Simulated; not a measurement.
# KMgH3 (Pm-3m): a band-gap study from LDA to G0W0 at the band limit, part 2 of 2

The study climbs from cheap functionals to G0W0 on KMgH3 (Pm-3m) and then asks what each convergence step is worth.

Density functionals, hybrids, G0W0, plane waves, PAW. Known limits of the many-body steps: not at the basis limit; coarse k mesh.

So far. Step 9 (G0W0, 4×4×4 mesh, 418 empty bands, screening to 200 eV): Against the run with 4×4×4 mesh, 194 empty bands, screening to 120 eV, the gap moves by +0.09 eV. Step 10 (G0W0@HSE06, 4×4×4 mesh, 194 empty bands, screening to …): Against the run with 4×4×4 mesh, 194 empty bands, screening to 120 eV on LDA, the gap moves by +0.82 eV, while the start moved by +1.41 eV.

In doubt: masses and optical values from hybrid runs of this build are listed as unsure (step 10), which bears on the screening that GW takes from such a start.

## 11. G0W0@LDA, 4×4×4 mesh, 194 empty bands, screening to 120 eV, plasmon pole

A plasmon pole stands in for the full frequency dependence of the screening; this run shows what that costs in accuracy.

This step: G0W0 on LDA, plane waves, PAW.

Input file input.yaml:

```yaml
crystal:
  lattice:
    - [4.025, 0.0, 0.0]
    - [0.0, 4.025, 0.0]
    - [0.0, 0.0, 4.025]
  atoms:
    - { symbol: K, position: [0.0, 0.0, 0.0] }
    - { symbol: Mg, position: [0.5, 0.5, 0.5] }
    - { symbol: H, position: [0.0, 0.5, 0.5] }
    - { symbol: H, position: [0.5, 0.0, 0.5] }
    - { symbol: H, position: [0.5, 0.5, 0.0] }
kpoints:
  mp_grid: { grid: [4, 4, 4] }
hamiltonian:
  xc: lda
scf:
  occupations: { method: fixed }
gw:
  n_empty_bands: 194
  ecut_chi: 120
  qp_bands: [v2, c2]
  qp_kpoints: band_edges
  screening: { model: godby_needs }
```

The run is started by

```console
$ dft run input.yaml --threads 3 --pin off --max-ram 92160MiB --backend cuda --events-out ev --progress --plain --runs-dir out --devices 1 --max-vram 13GiB
```

Elapsed: 12 s, on 1 × NVIDIA H100 80GB HBM3 (shared by 6 runs) with 3 threads of AMD EPYC 7R13 (Zen 3), shared host; peak memory 1.2 GiB; 11 s of CPU time.

Numbers from this step:

- bands summed: 205
- plasmon-pole fit frequency: 21.57 eV
- RPA ε∞ on this mesh (eigenvalues): 3.566, 3.566, 3.566
- plane waves in the screening matrix: 179
- G0W0 gap on the mesh: 4.316 eV
- k of the valence top: 0, 0, -0.5
- k of the conduction bottom: -0.5, -0.5, -0.5
- starting gap on the mesh: 2.057 eV
- least direct G0W0 gap on the computed points: 6.524 eV

Against the run with 4×4×4 mesh, 194 empty bands, screening to 120 eV, the gap moves by +0.02 eV.

## 12. G0W0@LDA, 4×4×4 mesh, 194 empty bands, screening to 120 eV, hard PAW files

Other atomic data (hard PAW) test the pseudisation: the cutoff goes from 420 to 800 eV, with the same valence electrons.

input.yaml: that of step 11 with these lines changed.

```diff
@@ -15,2 +15,3 @@
   xc: lda
+  pseudopotentials: { kind: paw, source: dft }
 scf:
@@ -22,2 +23,2 @@
   qp_kpoints: band_edges
-  screening: { model: godby_needs }
+  screening: { model: contour_deformation }
```

The job ended after 14 s (1 × NVIDIA H100 80GB HBM3 (shared by 6 runs) with 3 threads; peak memory 1.2 GiB).

This step gave:

- bands summed: 205
- RPA ε∞ on this mesh (eigenvalues): 3.566, 3.566, 3.566
- plane waves in the screening matrix: 179
- G0W0 gap on the mesh: 4.295 eV
- k of the valence top: 0, 0, -0.5
- k of the conduction bottom: -0.5, -0.5, -0.5
- starting gap on the mesh: 2.058 eV
- least direct G0W0 gap on the computed points: 6.423 eV

Against the run with 4×4×4 mesh, 194 empty bands, screening to 120 eV, the gap moves by +0.001 eV.

## 13. G0W0@r2SCAN, 4×4×4 mesh, 194 empty bands, screening to 120 eV

This step: G0W0 on r2SCAN, plane waves, PAW.

input.yaml: that of step 12 with these lines changed.

```diff
@@ -14,4 +14,3 @@
 hamiltonian:
-  xc: lda
-  pseudopotentials: { kind: paw, source: dft }
+  xc: r2scan
 scf:
```

Wall time 12 s (1 × NVIDIA H100 80GB HBM3 (shared by 6 runs) with 3 threads); peak memory 1.2 GiB; 14 s of CPU time.

This step gave:

```
bands summed                                 : 205
RPA ε∞ on this mesh (eigenvalues)            : 2.950, 2.950, 2.950
plane waves in the screening matrix          : 179
G0W0 gap on the mesh                         : 4.926 eV
k of the valence top                         : 0, 0, -0.5
k of the conduction bottom                   : -0.5, -0.5, -0.5
starting gap on the mesh                     : 3.110 eV
least direct G0W0 gap on the computed points : 7.101 eV
```

Against the run with 4×4×4 mesh, 194 empty bands, screening to 120 eV on HSE06, the gap moves by −0.19 eV, while the start moved by −0.36 eV.

## 14. The ladder

Times are wall times on 1 × NVIDIA H100 80GB HBM3 (shared by 6 runs) with 3 threads of AMD EPYC 7R13 (Zen 3), shared host, good to a factor of about two. G0W0 rows are gaps on the mesh, lowered by the amount that the mesh misses the start's edges, a rough step that assumes the same correction there.

| level | gap (eV) | least direct gap (eV) | time |
| --- | --- | --- | --- |
| LDA | 2.06 | 4.22 | 7.5 s |
| r2SCAN | 3.11 | 5.17 | 6.5 s |
| HSE06 | 3.47 | 5.71 | 12 s |
| PBE0 | 4.19 | 6.47 | 19 s |
| G0W0@LDA (68 empty bands) | 4.14 | - | 4.1 s |
| G0W0@LDA (194 empty bands) | 4.29 | - | 6.9 s |
| G0W0@LDA (418 empty bands) | 4.38 | - | 14 s |
| G0W0@HSE06 (194 empty bands) | 5.11 | - | 13 s |
| G0W0@LDA (194 empty bands, plasmon pole) | 4.32 | - | 12 s |
| G0W0@LDA (194 empty bands, hard PAW) | 4.29 | - | 14 s |
| G0W0@r2SCAN (194 empty bands) | 4.93 | - | 12 s |

## 15. Adding up the best estimate

| term | eV | running total (eV) |
| --- | --- | --- |
| G0W0 on the mesh, top rung | 4.381 | 4.381 |
| to the limit, by a line in one over the bands through the two top rungs | +0.080 | 4.460 |

Changes that are not added in, each against a run with equal bands and cutoff:

| change | eV |
| --- | --- |
| start HSE06 | +0.82 |
| plasmon pole in place of full frequency | +0.02 |
| hard PAW files | +0.001 |
| start r2SCAN | +0.63 |

## 16. Results

```
LDA gap                     : 2.06 eV, indirect
HSE06                       : 3.47 eV
PBE0                        : 4.19 eV
G0W0, top rung on the mesh  : 4.38 eV
best estimate, G0W0@LDA     : 4.46 eV
GW settings of the top rung : 4×4×4 mesh, 418 empty bands, screening to 200 eV
known limits                : one-shot GW, static lattice; one k mesh, untested; coarse k mesh
```

What this shows: The best estimate for G0W0@LDA is 4.46 eV, indirect by LDA, against 2.06 eV at the start. The pair of rungs below gives a limit −0.07 eV away. Of the changes left open the largest, +0.82 eV, comes from starting at HSE06. Among the functionals PBE0 comes nearest: −0.27 eV from the estimate. The RPA ε∞ on the GW mesh averages 3.6 against 3.8 from perturbation theory, which takes a denser mesh of its own and holds the xc response as well. All runs took 2.3 min, 56 % of it in G0W0. The 4×4×4 mesh is coarse for this cell (its supercell is 16 Å along the shortest edge). The RPA ε∞ on it, from the LDA start, is 3.57; such meshes misread the long-range screening, most where the gap is narrow. This is the ideal cubic cell; many perovskites, halides above all, are cubic only on average, and local tilts or off-centring can widen the gap.

[Paths, hosts, dates, memory and timing lines, banners, echoed tables and standing remarks are left out of the program output.]

[Logs are printed without paths, hosts, clocks, repeated set-up lines and the standing remarks that a program may print on its own settings, such as how far it seeks lower states.]

[Runs of the session that timed out or met a known fault of the program may be left out.]

[Cells called generated may have been cut or substituted from an entry of the Crystallography Open Database or the Materials Project.]

[Hosts, paths, dates, database ids (printed as entryN), source tags and the programs' standing remarks are cut or masked in the printed files.]
